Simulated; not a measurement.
# The substitutional impurity Ga_C in C (Fd-3m) at charge −1, part 2 of 2

How does the lattice of C (Fd-3m) respond to Ga_C at charge −1, and which states lie at the filling edge? The model is a cell of 128 host atoms with 1 C taken out and 1 Ga put in.

Plane-wave PAW DFT, PBEsol; relaxation and single points of a defect supercell at fixed charge in a uniform background.

So far: The structure; Relaxing the atoms, PBEsol.

**3. Levels and charges at this geometry**

Level of this step: plane-wave PAW DFT, PBEsol; single point of a charged defect supercell on the structure relaxed with PBEsol.

Defect states can disperse in a cell of this size, so the energy is taken again at a 2×2×2 shifted mesh, on the relaxed structure. This run also reports how far each state near the gap is spread.

The sampling is now a 2×2×2 shifted mesh.

qm1.point/input.yaml reads:

```yaml
crystal:
  checkpoint: "../qm1.relax.run"
  host: checkpoint
total_charge: -1
basis:
  ecutwfc: 420
  xc_grid: 2
hamiltonian:
  xc: pbesol
kpoints:
  mp_grid: { grid: [2, 2, 2], shift: [0.5, 0.5, 0.5] }
scf:
  occupations: { method: fermi_dirac, width: 0.01 }
  max_iter: 60
output:
  forces: true
  eigenvalues: true
  charged_corrections:
    epsilon: 5.87
    static_epsilon: 5.87
    defect_position: [0.5, 0.5, 0.5]
  eigenstates: { localisation: true }
  populations: true
  band_densities: [{ bands: [v1, v1] }, { bands: [c1, c1] }]
  write_density: true
  write_potential: true
  volumetric_format: npy
checkpoint:
  read: "../qm1.relax.run"
  write: "../qm1.point.run"
  compress: false
  write_wavefunctions: false
  write_every: 100000
```

Run with:

```console
dft run input.yaml --threads 8 --pin off --max-ram 22609MiB --backend cpu --events-out ev --progress --plain --runs-dir out
```

Numbers of over 12 decimals in the logs are rounded to 6 here.

What it wrote:

```text
[...]
Warning: at least one further symmetry operation maps every atom of the structure, as the run holds it, onto an atom to within 2.76e-5 (fractional), and is not used: no operation is sought that the atoms, as the run holds them, miss by more than 2.00e-5, [...]
crystal.checkpoint: the structure is that of <dir>, a `relax` run, at its step 6: its result, under pbesol at a charge of -1 e; 128 atoms read, 0 with a starting moment; crystal.structure_sha256 for this input is
[...]
Crystal: 128 atoms, lattice volume = 718.125 Å³
Basis set: ecut = 420 eV, 14163 PW (Γ), exchange–correlation on 144×144×144 points (8 copies of the dense FFT grid, shifted against one another)
Bands: 389, of which v1, the nominal top of the filled ones, is band 261 counted from 1 (260 counted from 0)
Symmetry: 1 space group operations
[...]
k-points: 4 of 8 (time reversal used)
[...]
iter 1 solved again at ethr=5.08e-6 eV; its pass at ethr=3.10e-3 eV (dr2=2.65e-2 eV) is discarded
[...]
SCF iter   7: F=-35047.243763 eV  HF=-35047.243763 eV  |F-HF|=1.86e-9  |Δ(HF+E_count)|=   2.04e-8  Δρ=1.45e-6  dr2=8.08e-9  ethr=1.92e-11  ⟨swp⟩=15.0  Hψ=9806  notcnv=0
SCF 1 converged in 7 iterations: F = -35047.243763 eV  dr2 = 8.08e-9
[...]
SCF converged after 7 iterations
Free energy (F): -35047.243763 eV
[...]
Internal energy: -35047.243763 eV  (E = F + TS)
E sigma→0 (E₀):  -35047.243763 eV
Fermi energy:    16.134829 eV
[...]
--- Forces (eV/Å), atoms counted from 1 ---
  atom   1  C      0.03244334     0.03500782     0.03446178
  atom   2  C     -0.03205531    -0.03455293    -0.03438418
  [... 50 atoms left out ...]
  atom  53  C      0.02919494     0.01238428     0.01529042
  atom  54  C     -0.01494823    -0.00027168    -0.00467395
  [... 6 atoms left out ...]
  atom  61  C     -0.01564348     0.07967273     0.06520586
  [... 16 atoms left out ...]
  atom  78  C      0.00341651    -0.02076097     0.00002706
  [... 4 atoms left out ...]
  atom  83  C      0.01104315     0.01252546     0.03360273
  atom  84  C      0.00680593    -0.00069729    -0.02008699
  atom  85  Ga     0.01917130     0.02277732     0.02399066
  atom  86  C     -0.08123156    -0.08721674    -0.08916963
  [... 4 atoms left out ...]
  atom  91  C      0.06164350     0.08066886    -0.01487358
  [... 1 atom left out ...]
  atom  93  C      0.04121432    -0.03046836     0.04730168
  [... 35 atoms left out ...]
  max |Σ_I F_I| component: 2.33e-5 eV/Å
--- Charged-cell corrections in eV (Makov–Payne, q = -1.000 e, ε = 5.870) ---
[...]
E_corr1          = +0.395600  (monopole, q²α_M/2εL)
[...]
--- Band table (eV) ---
[...]
[... further k-points left out ...]
--- Löwdin populations: 128 sites ---
  site symbol       q [e]
     0      C      3.9922
     1      C      3.9927
  [... 50 atoms left out ...]
    52      C      3.9782
    53      C      4.2670
  [... 6 atoms left out ...]
    60      C      3.9780
  [... 16 atoms left out ...]
    77      C      4.2670
  [... 4 atoms left out ...]
    82      C      3.9782
    83      C      4.2670
    84     Ga     12.3916
    85      C      4.2667
  [... 4 atoms left out ...]
    90      C      3.9781
  [... 1 atom left out ...]
    92      C      3.9779
  [... 35 atoms left out ...]
  spilling = 0.003208 (of n_electrons = 522.000000)
--- Band densities, each state counted as filled ---
  window                                       electrons  max residual (eV)  cut levels
  bands: [v1, v1]                               2.000000             1.2e-9           0
  bands: [c1, c1]                               2.000000             1.8e-4           1
```

The job ended after 70 s (8 threads of Arm Neoverse V2, shared host; peak memory 5.4 GiB).

Under PBEsol at a 2×2×2 shifted mesh the largest force component on this structure is 0.09 eV/Å.

States next to the filling edge at the first k-point, on the run's own zero (eigenstates.tsv). The participation number counts the atoms that a state is spread over, of 128; bands count from 0.

```
spin  band  energy (eV)  occupation  participation  largest share on  share
both   255       12.688        2.00          107.9               C86   0.03
both   256       13.098        2.00           94.8               C54   0.05
both   257       13.098        2.00           94.8               C84   0.04
both   258       13.986        2.00            9.9               C86   0.27
both   259       14.294        2.00           13.2               C54   0.22
both   260       14.295        2.00           13.2               C84   0.18
both   261       18.128        0.00          114.0               C31   0.01
both   262       18.128        0.00          114.0               C83   0.01
both   263       18.182        0.00          114.8               C43   0.02
both   264       18.198        0.00          118.0               C71   0.01
both   265       18.198        0.00          118.0              C118   0.01
```

Under PBEsol at the first k-point of a 2×2×2 shifted mesh, the highest filled state is spread over 13 of 128 atoms, and the lowest empty one, 3.83 eV above it, is spread over 114 of 128 atoms.

Löwdin populations of the atoms near the centre, and their excess over far atoms of the same element, which can also hold differences between inequivalent host sites (the log counts sites from 0):

| atom | distance from the centre (Å) | electrons | excess |
| --- | --- | --- | --- |
| Ga85 | 0.00 | 12.392 | - |
| C54 | 1.77 | 4.267 | 0.274 |
| C84 | 1.77 | 4.267 | 0.274 |
| C78 | 1.78 | 4.267 | 0.274 |
| C86 | 1.78 | 4.267 | 0.274 |
| C53 | 2.56 | 3.978 | -0.014 |
| C93 | 2.56 | 3.978 | -0.015 |
| C83 | 2.56 | 3.978 | -0.014 |

Smooth density of the highest filled band in the ac plane at fractional y = 0.500, through the centre, with atoms of C and Ga within 0.45 Å of it.

Ten steps, logarithmic in the rise over the least value, from '_' (0.00 Å⁻³) to '@' (0.14 Å⁻³), each cell a mean:
```
++++--..______::..________::--::::....____::..____..::::
==++==..______......______::----..________::--..______::
--==----::..__......______..::--::..______::----..____..
..::==++++==::..::..____::::..::::..________::--::..____
____--********::::::..__::==--........________..::::::..
..__..--==++++++==::..____--==::..______________....::..
....______::==**++::______::++++::________..____________
....____..--++**++::::::::..--====::______....__________
....::..__::==++==++**++++--..::--::..____......______..
::..--==--..----++%%%%####**==::..::::::..__........__..
::..--++++==::::--##@@%%####**--....--==--......::::::..
--::..==++++==--::==####**@@@@**==::..--==--::....::::::
..::....::--::--==..--====##@@##**==::....::--::..__..::
__....________::--::__..--++**####**==..____......______
______________..--::..__::++%%@@@@##++::________________
________________..::::::..--**@@@@%%++....::::..________
__________________..----====--++##**====++==----::......
..__________..______..::::====::::====++**++::..........
....__________....________--++--::==++++==****==..______
__..____________..______..==****--::--::..++##**--..____
__________________________--++****--____..==####++::____
__________________________..::++**==..____::++**==::::::
::________....__________..----..::....______..::::==++++
==::________....__________::----::::..__....____::==++++
```
Columns run along a (10.1 Å), rows up along c (10.1 Å). Atoms in or near the plane, at fractional coordinates: C at (0.00, 0.00), C at (0.00, 0.25), C at (0.00, 0.50), C at (0.00, 0.75), C at (0.25, 0.00), C at (0.25, 0.25), C at (0.24, 0.50), C at (0.24, 0.75), C at (0.50, 0.00), C at (0.50, 0.24), Ga at (0.50, 0.50), C at (0.50, 0.75), C at (0.75, 0.00), C at (0.75, 0.24) and more.

Smooth density of the lowest empty band in the ac plane at fractional y = 0.500, through the centre, with atoms of C and Ga within 0.45 Å of it.

Ten steps, logarithmic in the rise over the least value, from '0' (0.02 × 1e-2 Å⁻³) to '9' (1.17 × 1e-2 Å⁻³), each cell a mean:
```
8875579998557988766799986568
7764457876556777776677887556
5653346775434446887653577665
6564356677534326887653477777
8555467766535665775676456689
8633468875436777534898643589
8654567786424677634799764579
7666667665433345533577666667
5677777764344323443233577765
5688777775334444554454688776
6566678654323455544677567677
7433368753103565432577633578
8413578765421454443367653579
7545677546653123344335543467
5677777678765302334433443455
6788777789976523544554675566
8787568668865654665677677689
8777689867765776677678767789
8766789987767888777778776679
7655678866776666776666654457
5433466767766435776544443344
5544356778864236887643565566
7654467777754235776666556678
8765588887557866556788865678
```
Columns run along a (10.1 Å), rows up along c (10.1 Å). Atoms in or near the plane, at fractional coordinates: C at (0.00, 0.00), C at (0.00, 0.25), C at (0.00, 0.50), C at (0.00, 0.75), C at (0.25, 0.00), C at (0.25, 0.25), C at (0.24, 0.50), C at (0.24, 0.75), C at (0.50, 0.00), C at (0.50, 0.24), Ga at (0.50, 0.50), C at (0.50, 0.75), C at (0.75, 0.00), C at (0.75, 0.24) and more.

Valence density in the ac plane at fractional y = 0.500, through the centre, with atoms of C and Ga within 0.45 Å of it. It is the smooth field of the valence electrons, not physical close to the nuclei.

Ten steps, logarithmic in the rise over the least value, from '_' (0 e/Å³) to '@' (28 e/Å³), each cell a mean:
```
==--::..__::--==--::..__::--==--::....::--==--::....::--
----::..____..----::..____..----::..____..----::..____..
::----::____..::----..____..::----..____..::----..____..
::------::::::::----::::::::::------::::::::----::::::::
--------------------------------------------------------
==--::::::--====--::::::--====--::::::--====--::::::--==
==--::....::--==--::..__..--==--::....::--==--::....::--
----::..____::----::______..::--::..____..----::..____..
::--::..____..::--::..______..::--::..__..::----::____..
::------::::::::----::::::::::::--::::::::::------::::::
------------------::::::==****--::::--------------------
==--::::::--====--::..::++@@@@**::::::--====----::::--==
==--::....::--==--::....::##@@##--..__..------::....::--
----::..____::----::______::====::..____..----::..____..
::--::..____..::--::..______::::::..______::--::..____..
::----::::..::::----::::....::::--::......::----::::....
--------------------------------------------------------
==--::::::--====--::::::--====----::::--====--::::::--==
==--::....::--==--::....::--==--::....::--==--::....::--
----::..____..----::..____::----::..____..----::..____..
::----..____..::----..____..::----..____..::----::____..
::----::::..::::----::::..::::----::::....::------::::::
--------------------------------------------------------
==--::::::--====--::::::--====----::::--====--::::::--==
```
Columns run along a (10.1 Å), rows up along c (10.1 Å). Atoms in or near the plane, at fractional coordinates: C at (0.00, 0.00), C at (0.00, 0.25), C at (0.00, 0.50), C at (0.00, 0.75), C at (0.25, 0.00), C at (0.25, 0.25), C at (0.24, 0.50), C at (0.24, 0.75), C at (0.50, 0.00), C at (0.50, 0.24), Ga at (0.50, 0.50), C at (0.50, 0.75), C at (0.75, 0.00), C at (0.75, 0.24) and more.

From the caveats of place-levels on the PBEsol run of this state at a 2×2×2 shifted mesh, each cut to its opening words:

- charge −1: it parts from the run at its places by a charge that spreads by about 1.5 Å along one vector (1.4 Å or more is wide), by its potential at epsilon 5.87, taken [...]

**4. Outcome**

| Property | Result |
| --- | --- |
| charge | −1 |
| total moment | none, the run has no spin polarisation |
| energy gained in the first finished relaxation of this state as set up | 15.60 eV, from the randomly displaced start |
| largest displacement from the ideal sites | 0.24 Å |
| neighbours of Ga85 | C 1.78, C 1.78, C 1.78, C 1.78, C 2.56, C 2.56, C 2.56, C 2.56, C 2.56, C 2.56, C 2.56, C 2.56, C 2.56, C 2.56 Å |
| move of Ga85 off its site | 0.00 Å |
| highest filled state at the first k-point | spread over 13 of 128 atoms |
| lowest empty state at the first k-point | 3.83 eV above it, spread over 114 of 128 atoms |

At charge −1 the cell relaxes by 15.60 eV from its start (a figure that depends in part on that start) in its first finished relaxation; after the last one (PBEsol) atoms stand up to 0.24 Å from the ideal sites; at the first k-point the highest filled state is spread over 13 of 128 atoms and the lowest empty one lies 3.83 eV above it. place-levels (PBEsol) holds charge −1 at 0 μB, and puts (0/−1) at 0.80 eV and (−1/−2) at 4.04 eV (with band filling) above the valence top, with a gap of 4.02 eV. The energy fell by 15.598 eV from the randomly displaced start; against the sites as typed, C86 ends farthest off, by 0.24 Å, once the mean shift is taken out. Against a neutral run at the same places, place-levels reads the difference in charge as wide (1.52 Å where it is widest against the cell, wide from 1.42 Å); the carrier so read can be that of either run. Limits: PBEsol makes the gap too small and tends to spread out bound carriers.

[Logs are printed without paths, hosts, clocks, repeated set-up lines and the standing remarks that a program may print on its own settings, such as how far it seeks lower states.]

[Hosts, paths, dates, database ids (printed as entryN), source tags and the programs' standing remarks are cut or masked in the printed files.]

[A defect's name tells the site on which it was built; relaxed atoms can leave that site.]

[For some hosts the program warned that the k-mesh of the response run may be too coarse for force constants and the static dielectric constant; such warnings are not shown here.]
